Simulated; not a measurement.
**ZnGa2S4: complex band structure**

Wanted: the complex bands of ZnGa2S4 across its gap.

Program: an electronic-structure code. Level of theory: PBE DFT, plane waves, PAW files, in the first sound run; inputs show where later runs differ. Results are calculated unless marked as measured.

### Step 1. Starting point

It takes space group I-42m (No. 121, tetragonal). The conventional cell has a = 5.195 Å, b = 5.195 Å, c = 10.772 Å, α = 90.00°, β = 90.00°, γ = 90.00°. Zn has 4 S at 2.33 Å nearest. Nearest to Ga lie 4 S at 2.29 Å. S has 2 Ga at 2.29 Å and 1 Zn at 2.33 Å nearest. Farther neighbours and most contacts between anions are not listed.

Structure file:

```cif
data_structure
_symmetry_space_group_name_H-M 'I-42m'
_symmetry_Int_Tables_number 121
_cell_length_a 5.1946
_cell_length_b 5.1946
_cell_length_c 10.7716
_cell_angle_alpha 90.000
_cell_angle_beta 90.000
_cell_angle_gamma 90.000
_cell_volume 290.66
loop_
_atom_site_label
_atom_site_type_symbol
_atom_site_symmetry_multiplicity
_atom_site_Wyckoff_symbol
_atom_site_fract_x
_atom_site_fract_y
_atom_site_fract_z
_atom_site_occupancy
Zn1 Zn 2 b 0.50000 0.50000 0.00000 1
Ga1 Ga 4 d 0.00000 0.50000 0.25000 1
S1 S 8 i 0.73901 0.73901 0.37730 1
```

### Step 2. The bulk crystal and its band edges

The energy window and the wavevectors of the next steps follow from the band edges, so these are searched first, off the mesh as well.

File input.yaml:

```yaml
crystal:
  lattice:
    - [-2.5973209657, 2.5973209657, 5.3857841633]
    - [2.5973209657, -2.5973209657, 5.3857841633]
    - [2.5973209657, 2.5973209657, -5.3857841633]
  atoms:
    - { symbol: Zn, position: [0.5, 0.5, 0.0] }
    - { symbol: Ga, position: [0.75, 0.25, 0.5] }
    - { symbol: Ga, position: [0.25, 0.75, 0.5] }
    - { symbol: S, position: [0.1163111, 0.1163111, 0.47802199] }
    - { symbol: S, position: [0.36171089, 0.8836889, 0.0] }
    - { symbol: S, position: [0.63828911, 0.63828911, 0.52197801] }
    - { symbol: S, position: [0.8836889, 0.36171089, 0.0] }
kpoints:
  mp_grid: { grid: [6, 6, 6] }
  band_path: { path: [VBM, CBM], npoints: 30 }
scf:
  occupations: { method: fixed }
hamiltonian:
  xc: pbe
output:
  eigenvalues: true
```

On the command line:

```sh
$ dft run input.yaml --threads 2 --pin off --max-ram 4096MiB --backend cpu --events-out ev --progress --plain --runs-dir out
```

Numbers of over 12 decimals in the logs are rounded to 6 here.

The log of the run:

```text
Engine: dft, aarch64-unknown-linux-gnu
Pseudopotentials: kind: paw
Pseudopotential: Zn, paw, valence charge 12, recommended cutoff 420 eV (normal), Zn.paw
Pseudopotential: Ga, paw, valence charge 13, recommended cutoff 420 eV (normal), Ga.paw
Pseudopotential: S, paw, valence charge 6, recommended cutoff 420 eV (normal), S.paw
Functional definition: PBE
  parameter kappa = 0.804
  parameter beta = 0.066725
  exchange = pbe_x(kappa = kappa, mu = beta*pi^2/3)
  correlation = pbe_c(beta = beta)
Crystal: 7 atoms, lattice volume = 145.332 Å³
Basis set: ecut = 420 eV, 2841 PW (Γ)
Bands: 38, of which v1, the nominal top of the filled ones, is band 31 counted from 1 (30 counted from 0)
Symmetry: 8 space group operations
Space group: I-42m (ITA 121), of the structure as read, at distance tolerance 5.3e-5 Å
k-points: 30 of 216 (time reversal used)
Non-local potential: Zn, projectors of the file, l = 0: 2, l = 1: 2, l = 2: 3, l = 3: 1
Non-local potential: Ga, projectors of the file, l = 0: 2, l = 1: 2, l = 2: 3, l = 3: 1
Non-local potential: S, projectors of the file, l = 0: 2, l = 1: 2, l = 2: 2
PAW form: soft (Blöchl's): semilocal exchange-correlation on the pseudo side does not see the compensation charge
PAW one-centre angular grid: Zn, 590 points (default); XC on 64 Gauss nodes
PAW one-centre angular grid: Ga, 590 points (default); XC on 64 Gauss nodes
PAW one-centre angular grid: S, 110 points (default); XC on 64 Gauss nodes
Initial density: superposition of atomic densities (neutral atoms: chi_scale 0, normalization atom), corrected by the library's trained network
Initial wavefunctions: pseudopotential atomic-orbital guess
Functional: x = pbe(κ = 0.804, μ = 0.219515), c = pbe(β = 0.066725)
SCF iter   1: F=—  HF=-14498.399779 eV  |F-HF|=—  |Δ(HF+E_count)|=         —  Δρ=6.76e-4  dr2=4.52e-4  ethr=1.77e-3  ⟨swp⟩=4.8  Hψ=3941  notcnv=0  defer=138
preconditioner: auto → Resta (q_TF=auto, 2.367 Å⁻¹)  ε∞=4.5  [insulator: Δε(μ)=2.000 eV  Ē_g=12.968 eV  n_scr=32 (ndim 8)  ℏωp=24.3 eV  f_vac=0.013  ε∞_Penn≈4.5]
SCF iter   2: F=—  HF=-14498.400486 eV  |F-HF|=—  |Δ(HF+E_count)|=   7.06e-4  Δρ=4.04e-4  dr2=1.56e-4  ethr=7.30e-7  ⟨swp⟩=2.6  Hψ=2523  notcnv=0  defer=149
SCF iter   3: F=—  HF=-14498.400722 eV  |F-HF|=—  |Δ(HF+E_count)|=   2.36e-4  Δρ=1.87e-4  dr2=3.49e-5  ethr=2.51e-7  ⟨swp⟩=2.0  Hψ=1616  notcnv=0  defer=144
SCF iter   4: F=—  HF=-14498.400786 eV  |F-HF|=—  |Δ(HF+E_count)|=   6.38e-5  Δρ=5.75e-5  dr2=5.66e-6  ethr=5.63e-8  ⟨swp⟩=2.0  Hψ=1652  notcnv=0  defer=98
SCF iter   5: F=—  HF=-14498.400788 eV  |F-HF|=—  |Δ(HF+E_count)|=   2.74e-6  Δρ=2.61e-5  dr2=1.19e-6  ethr=9.12e-9  ⟨swp⟩=2.0  Hψ=1593  notcnv=0  defer=99
SCF iter   6: F=—  HF=-14498.400791 eV  |F-HF|=—  |Δ(HF+E_count)|=   2.51e-6  Δρ=1.46e-5  dr2=2.58e-7  ethr=1.93e-9  ⟨swp⟩=2.0  Hψ=2019  notcnv=0  defer=104
SCF iter   7: F=-14498.400791 eV  HF=-14498.400791 eV  |F-HF|=5.74e-8  |Δ(HF+E_count)|=   1.38e-7  Δρ=3.75e-6  dr2=2.83e-8  ethr=1.61e-10  ⟨swp⟩=9.1  Hψ=4230  notcnv=0
SCF 1 converged in 7 iterations: F = -14498.400791 eV  dr2 = 2.83e-8
  greatest PAW one-centre occupation: 0.995 electrons in one spin orbital (limit 2), on the Ga atom at site 1 (counted from 0), in its partial waves of l = 2
NSCF: frozen V_eff on 30 k-points
NSCF: frozen V_eff on 30 k-points
[...]
SCF converged after 7 iterations
Free energy (F): -14498.400791 eV
Harris-Foulkes:  -14498.400791 eV  (|F-HF|=5.74e-8)
Internal energy: -14498.400791 eV  (E = F + TS)
E sigma→0 (E₀):  -14498.400791 eV
Fermi energy:    5.542705 eV
--- Per-component energies (eV) ---
  E_band       = -165.325397
  E_kinetic    = 790.125207
  E_local      = -7028.244448  (includes V_loc(G=0)·N_el)
  E_nonlocal   = 1582.202740
  E_hartree    = 3127.568662
  E_xc         = -662.820584
  E_vxc        = -516.579166  (∫ρ·V_xc dr)
  E_paw        = -8212.111187  (= ΣΔE_a)
  E_vpaw       = -1247.966758  (= ΣTr[D̂ρ^β])
  E_aug_tail   = -0.000610  (compensation charges beyond the density's cutoff)
  E_ewald      = -4095.120571
  E_smearing   = -0.000000  (= −TS)
  E_closure    = -0.000000  (closes the sum)
  Σ components = -14498.400791   (vs F -14498.400791, Δ=0.00e0)
--- Band table (eV; the first three rows and the last of 30) ---
  k-point 0: bands = [... 27 lower, 3.2309, 5.3156, 5.5427, 5.5427, 7.5472, 8.5664, 9.7535, 10.2804, ... 3 higher]
  k-point 1: bands = [... 27 lower, 3.8357, 4.5391, 4.9565, 5.5164, 8.2693, 9.4436, 9.9012, 10.3618, ... 3 higher]
  k-point 2: bands = [... 27 lower, 3.9421, 4.5771, 4.6325, 5.4073, 8.8657, 8.8774, 9.9364, 11.0402, ... 3 higher]
  k-point 29: bands = [... 27 lower, 3.5797, 3.9996, 4.8656, 4.8656, 8.3493, 8.7286, 8.7286, 9.0035, ... 3 higher]
```

It took 66 s on 2 threads of Arm Neoverse N1, shared host; peak memory 0.44 GiB.

Reading the cycles: dr2 is the Hartree energy of the density residual (eV), the measure of convergence; HF is the Harris–Foulkes estimate of the energy, which meets the free energy F at convergence.

Numbers from this step:

* free energy: -14498.4008 eV
* Fermi energy: 5.543 eV
* gap on the k-mesh: 2.004 eV
* gap on path: 2.004 eV, by band count; negative where bands overlap
* direct gap on path: 2.004 eV
* edge places on path: 0, 0 1/A along the path

Levels at VBM (eV): -6.56, -6.13, -6.05, -6.05, -5.96, -5.96, -5.51, -3.76, -2.93, -2.93, -2.93, -2.57, -2.31, -2.31, -0.23, 0.00, 0.00, 2.00, 3.02, 4.21, 4.74, 5.27, 5.27, 6.20.

The searched edges give 2.00 eV, as on the mesh.

### Step 3. Decaying states in the gap, plane (001), k-mesh 5×5×5

This step: PBE DFT, plane waves, PAW files; complex bands by layer matching along the plane's normal.

The same crystal is laid in a cell whose first two vectors span the (001) plane (indices of the standard conventional cell, whose axes can be ordered otherwise than in the bulk input). At fixed energy and wavevector in the plane the solver finds all kz, real and complex. A few wavevectors are listed, (0, 0) and (0.5, 0) in units of the plane's reciprocal vectors; the slowest state needn't be among them.

File input.yaml:

```yaml
crystal:
  lattice:
    - [5.1946419314, 0.0, 0.0]
    - [0.0, 5.1946419314, 0.0]
    - [2.5973209657, 2.5973209657, 5.3857841633]
  atoms:
    - { symbol: Zn, position: [0.5, 0.5, 0.0] }
    - { symbol: Ga, position: [0.75, 0.25, 0.5] }
    - { symbol: Ga, position: [0.25, 0.75, 0.5] }
    - { symbol: S, position: [0.36171089, 0.36171089, 0.75460021] }
    - { symbol: S, position: [0.63828911, 0.1163111, 0.24539979] }
    - { symbol: S, position: [0.8836889, 0.8836889, 0.75460021] }
    - { symbol: S, position: [0.1163111, 0.63828911, 0.24539979] }
kpoints:
  mp_grid: { grid: [5, 5, 5] }
scf:
  occupations: { method: fixed }
hamiltonian:
  xc: pbe
output:
  eigenvalues: true
  transmission:
    leads: [[0, 0]]
    kpoints: [[0.0, 0.0], [0.5, 0.0]]
    e_range: [-1.0, 3.0]
    de: 0.08
```

The log of the run:

```text
[...]
Crystal: 7 atoms, lattice volume = 145.332 Å³
Basis set: ecut = 420 eV, 2841 PW (Γ)
Bands: 38, of which v1, the nominal top of the filled ones, is band 31 counted from 1 (30 counted from 0)
Symmetry: 8 space group operations
[...]
k-points: 18 of 125 (time reversal used)
[...]
SCF iter   1: F=—  HF=-14498.399509 eV  |F-HF|=—  |Δ(HF+E_count)|=         —  Δρ=6.80e-4  dr2=4.52e-4  ethr=1.77e-3  ⟨swp⟩=4.8  Hψ=2353  notcnv=0  defer=81
[...]
SCF iter   7: F=-14498.400642 eV  HF=-14498.400642 eV  |F-HF|=5.53e-8  |Δ(HF+E_count)|=   1.01e-7  Δρ=3.78e-6  dr2=2.68e-8  ethr=1.61e-10  ⟨swp⟩=9.3  Hψ=2582  notcnv=0
SCF 1 converged in 7 iterations: F = -14498.400642 eV  dr2 = 2.68e-8
[...]
transmission: 7 of 14 steps passed
transmission: 14 of 14 steps passed
SCF converged after 7 iterations
Free energy (F): -14498.400642 eV
[...]
Internal energy: -14498.400642 eV  (E = F + TS)
E sigma→0 (E₀):  -14498.400642 eV
Fermi energy:    5.542770 eV
[...]
--- Band table (eV; the first three rows and the last of 18) ---
  k-point 0: bands = [... 27 lower, 3.2309, 5.3157, 5.5428, 5.5428, 7.5473, 8.5666, 9.7536, 10.2804, ... 3 higher]
  k-point 1: bands = [... 27 lower, 3.4354, 4.6229, 5.3306, 5.3306, 8.1420, 8.7696, 9.4379, 9.8400, ... 3 higher]
  k-point 2: bands = [... 27 lower, 3.6552, 3.9241, 4.9433, 4.9433, 8.4903, 8.8293, 8.8709, 8.8709, ... 3 higher]
  k-point 17: bands = [... 27 lower, 4.0619, 4.7234, 5.0466, 5.3448, 8.3157, 9.0394, 9.7604, 11.3397, ... 3 higher]
--- Transmission ---
  basis      : 241 plane waves across, 7 finite elements along
  points     : 2, as listed
  energies   : 51 from -1.000000 to 3.000000 eV about the Fermi level, 0.080000 eV apart; the leads are filled to 1.002243 eV, and channels, transmission and decay are at 1.000000 eV
  crystal 0  : S4Zn1Ga2, at the sites [0, 0], period 5.3858 Å: whole cells are its period
    offset         : up to 0.0000 Å between an atom of the period and one for which it stands
    channels       : 0.000000e0 a spin
    conductance    : none, the energies end too early or step too widely for 300 K: set another output.transmission.e_range or a lower de, or, where they end at an eighth of basis.ecutwfc, a higher one
    slowest decay  : 0.1771 /Å at (0.0000, 0.0000)
```

Wall time 95 s (2 threads); peak memory 0.85 GiB; 2.5 min of CPU time.

This step gave:

```
free energy                                               : -14498.4006 eV
level to which the leads are filled                       : 1.002 eV from the Fermi level
decay constant at the filling level, zone centre          : 0.1771 Å⁻¹
decay constant at the filling level, slowest listed point : 0.1771 Å⁻¹
```

K parallel (0, 0); values up to 1.5 1/Å, a degenerate pair printed once or twice; energies at which all values exceed this have no row. The Im kz of the slowest decaying states by energy, zero at the highest filled level on the SCF mesh:

```csv
energy (eV),decay 1 (Å⁻¹),decay 2 (Å⁻¹),decay 3 (Å⁻¹),decay 4 (Å⁻¹)
-1.0000,0.199,0.276,0.421,0.434
-0.7600,0.112,0.317,0.429,0.433
-0.5200,0.348,0.430,0.432,0.864
-0.2800,0.370,0.426,0.432,0.834
-0.0400,0.0986,0.387,0.419,0.430
0.2800,0.149,0.239,0.403,0.406
0.5200,0.167,0.311,0.395,0.411
0.7600,0.176,0.360,0.381,0.404
1.0000,0.177,0.365,0.391,0.396
1.2400,0.170,0.346,0.376,0.416
1.4800,0.153,0.324,0.359,0.413
1.7200,0.122,0.298,0.338,0.407
1.9600,0.0519,0.267,0.314,0.399
2.2800,0.215,0.276,0.385,0.417
2.5200,0.161,0.240,0.346,0.371
2.7600,0.0660,0.195,0.254,0.354
3.0000,0.0772,0.131,0.333,0.492
```

K parallel (0, 0). Re kz of states that move upwards against energy, zero at the highest filled level on the SCF mesh:

```csv
energy (eV),channel 1 (Å⁻¹),channel 2 (Å⁻¹),channel 3 (Å⁻¹)
-1.00,-0.251,-,-
-0.92,-0.233,-,-
-0.76,-0.197,-,-
-0.68,-0.179,-,-
-0.60,-0.467,-0.467,-0.159
-0.44,-0.364,-0.364,-0.116
-0.36,-0.319,-0.319,-0.0899
-0.28,-0.274,-0.274,-0.0556
-0.12,-0.171,-0.171,-
-0.04,-0.0967,-0.0967,-
0.12,-,-,-
0.20,-,-,-
0.28,-,-,-
0.44,-,-,-
0.52,-,-,-
0.60,-,-,-
0.76,-,-,-
0.84,-,-,-
0.92,-,-,-
1.08,-,-,-
1.16,-,-,-
1.24,-,-,-
1.40,-,-,-
1.48,-,-,-
1.56,-,-,-
1.72,-,-,-
1.80,-,-,-
1.88,-,-,-
2.04,0.0476,-,-
2.12,0.0879,-,-
2.28,0.143,-,-
2.36,0.166,-,-
2.44,0.189,-,-
2.60,0.234,-,-
2.68,0.256,-,-
2.76,0.279,-,-
2.92,-0.479,0.328,-
3.00,-0.446,0.355,-
```

K parallel (0.5, 0); values up to 1.5 1/Å, a degenerate pair printed once or twice; energies at which all values exceed this have no row. Table of Im kz of the slowest decaying states by energy, zero at the highest filled level on the SCF mesh:

| energy (eV) | decay 1 (Å⁻¹) | decay 2 (Å⁻¹) | decay 3 (Å⁻¹) | decay 4 (Å⁻¹) |
| --- | --- | --- | --- | --- |
| -1.00 | 0.176 | 1.01 | - | - |
| -0.84 | 0.228 | 0.988 | 1.48 | - |
| -0.60 | 0.187 | 0.281 | 0.952 | 1.45 |
| -0.36 | 0.274 | 0.318 | 0.916 | 1.43 |
| -0.20 | 0.312 | 0.337 | 0.893 | 1.41 |
| -0.04 | 0.343 | 0.352 | 0.870 | 1.39 |
| 0.20 | 0.370 | 0.379 | 0.836 | 1.36 |
| 0.44 | 0.382 | 0.407 | 0.804 | 1.34 |
| 0.60 | 0.388 | 0.421 | 0.784 | 1.32 |
| 0.76 | 0.392 | 0.434 | 0.764 | 1.30 |
| 1.00 | 0.395 | 0.448 | 0.736 | 1.27 |
| 1.24 | 0.395 | 0.457 | 0.709 | 1.24 |
| 1.40 | 0.393 | 0.461 | 0.692 | 1.22 |
| 1.56 | 0.389 | 0.464 | 0.676 | 1.20 |
| 1.80 | 0.383 | 0.464 | 0.653 | 1.17 |
| 2.04 | 0.373 | 0.460 | 0.630 | 1.14 |
| 2.20 | 0.365 | 0.456 | 0.616 | 1.12 |
| 2.36 | 0.356 | 0.450 | 0.601 | 1.10 |
| 2.60 | 0.340 | 0.438 | 0.578 | 1.06 |
| 2.84 | 0.319 | 0.423 | 0.554 | 1.03 |
| 3.00 | 0.303 | 0.410 | 0.538 | 1.01 |

At the listed wavevectors the last open channel is at -0.04 eV and the next at +2.04 eV on the grid. At +1.00 eV, the grid energy nearest the filling level (the middle of the gap on the SCF mesh), the slowest state at the listed wavevectors decays with κ = 0.177 Å⁻¹, its amplitude falling by e over 5.6 Å. Through 1 nm of this crystal that state's transmission falls by exp(−2 × 0.177 Å⁻¹ × 10 Å) = 0.029.

### Step 4. Decay over the two-dimensional zone

The listed points could miss the slowest state, so one energy near mid-gap is solved on a mesh of 12×12.

Edit input.yaml of step 3 so:

```diff
@@ -21,6 +21,2 @@
   eigenvalues: true
-  transmission:
-    leads: [[0, 0]]
-    kpoints: [[0.0, 0.0], [0.5, 0.0]]
-    e_range: [-1.0, 3.0]
-    de: 0.08
+  transmission: { leads: [[0, 0]], kmesh: [12, 12], e_range: [1.0, 1.01], de: 0.05 }
```

The log of the run:

```text
[...]
Crystal: 7 atoms, lattice volume = 145.332 Å³
Basis set: ecut = 420 eV, 2841 PW (Γ)
Bands: 38, of which v1, the nominal top of the filled ones, is band 31 counted from 1 (30 counted from 0)
Symmetry: 8 space group operations
[...]
k-points: 18 of 125 (time reversal used)
[...]
SCF iter   1: F=—  HF=-14498.399509 eV  |F-HF|=—  |Δ(HF+E_count)|=         —  Δρ=6.80e-4  dr2=4.52e-4  ethr=1.77e-3  ⟨swp⟩=4.8  Hψ=2353  notcnv=0  defer=81
[...]
SCF iter   7: F=-14498.400642 eV  HF=-14498.400642 eV  |F-HF|=5.53e-8  |Δ(HF+E_count)|=   1.01e-7  Δρ=3.78e-6  dr2=2.68e-8  ethr=1.61e-10  ⟨swp⟩=9.3  Hψ=2582  notcnv=0
SCF 1 converged in 7 iterations: F = -14498.400642 eV  dr2 = 2.68e-8
[...]
transmission: 56 of 301 steps passed
transmission: 84 of 301 steps passed
[...]
transmission: 301 of 301 steps passed
SCF converged after 7 iterations
Free energy (F): -14498.400642 eV
[...]
Internal energy: -14498.400642 eV  (E = F + TS)
E sigma→0 (E₀):  -14498.400642 eV
Fermi energy:    5.542770 eV
[...]
--- Band table (eV; the first three rows and the last of 18) ---
  k-point 0: bands = [... 27 lower, 3.2309, 5.3157, 5.5428, 5.5428, 7.5473, 8.5666, 9.7536, 10.2804, ... 3 higher]
  k-point 1: bands = [... 27 lower, 3.4354, 4.6229, 5.3306, 5.3306, 8.1420, 8.7696, 9.4379, 9.8400, ... 3 higher]
  k-point 2: bands = [... 27 lower, 3.6552, 3.9241, 4.9433, 4.9433, 8.4903, 8.8293, 8.8709, 8.8709, ... 3 higher]
  k-point 17: bands = [... 27 lower, 4.0619, 4.7234, 5.0466, 5.3448, 8.3157, 9.0394, 9.7604, 11.3397, ... 3 higher]
--- Transmission ---
  basis      : 241 plane waves across, 7 finite elements along
  points     : 43, standing for a mesh of 12 x 12
  energies   : 1 from 1.000000 to 1.000000 eV about the Fermi level; the leads are filled to 1.002243 eV, and channels, transmission and decay are at 1.000000 eV
  crystal 0  : S4Zn1Ga2, at the sites [0, 0], period 5.3858 Å: whole cells are its period
[...]
channels       : 0.000000e0 a spin
    conductance    : none, crystal 0 has no channel at the energies, or these end too early or step too widely for 300 K: set another output.transmission.e_range or a lower de, or, where they end at an eighth of basis.ecutwfc, a higher one
    slowest decay  : 0.1771 /Å at (0.0000, 0.0000)
```

Wall time 3 min (2 threads); peak memory 0.85 GiB; 5.1 min of CPU time.

This step gave:

* least decay constant on the mesh: 0.1771 Å⁻¹

Slowest decay constant (1/Å; 0 where a channel is open) over k1 and k2. At 1.0000 eV from the Fermi level.

Values, 12 rows by 12 columns:
```
0.298 0.288 0.302 0.335 0.377 0.404 0.388 0.404 0.377 0.335 0.302 0.288
0.334 0.302 0.294 0.307 0.334 0.358 0.368 0.358 0.334 0.307 0.294 0.302
0.390 0.335 0.307 0.301 0.310 0.327 0.335 0.327 0.310 0.301 0.307 0.335
0.430 0.377 0.334 0.310 0.302 0.306 0.311 0.306 0.302 0.310 0.334 0.377
0.445 0.404 0.358 0.327 0.306 0.295 0.237 0.295 0.306 0.327 0.358 0.404
0.395 0.388 0.368 0.335 0.311 0.237 0.177 0.237 0.311 0.335 0.368 0.388
0.445 0.404 0.358 0.327 0.306 0.295 0.237 0.295 0.306 0.327 0.358 0.404
0.430 0.377 0.334 0.310 0.302 0.306 0.311 0.306 0.302 0.310 0.334 0.377
0.390 0.335 0.307 0.301 0.310 0.327 0.335 0.327 0.310 0.301 0.307 0.335
0.334 0.302 0.294 0.307 0.334 0.358 0.368 0.358 0.334 0.307 0.294 0.302
0.298 0.288 0.302 0.335 0.377 0.404 0.388 0.404 0.377 0.335 0.302 0.288
0.264 0.298 0.334 0.390 0.430 0.445 0.395 0.445 0.430 0.390 0.334 0.298
```
Columns: k1 (b1) from -0.5 to 0.417; rows upwards: k2 (b2) from -0.5 to 0.417.

The least value on the mesh is 0.177 Å⁻¹ at +1.00 eV. At that energy the listed points give about 0.177 Å⁻¹ by interpolation, so the mesh holds no clearly slower state.

(Continued in part 2 of 2.)

[Logs are printed without paths, hosts, clocks, repeated set-up lines and the standing remarks that a program may print on its own settings, such as how far it seeks lower states.]

[Hosts, paths, dates, database ids (printed as entryN), source tags and the programs' standing remarks are cut or masked in the printed files.]
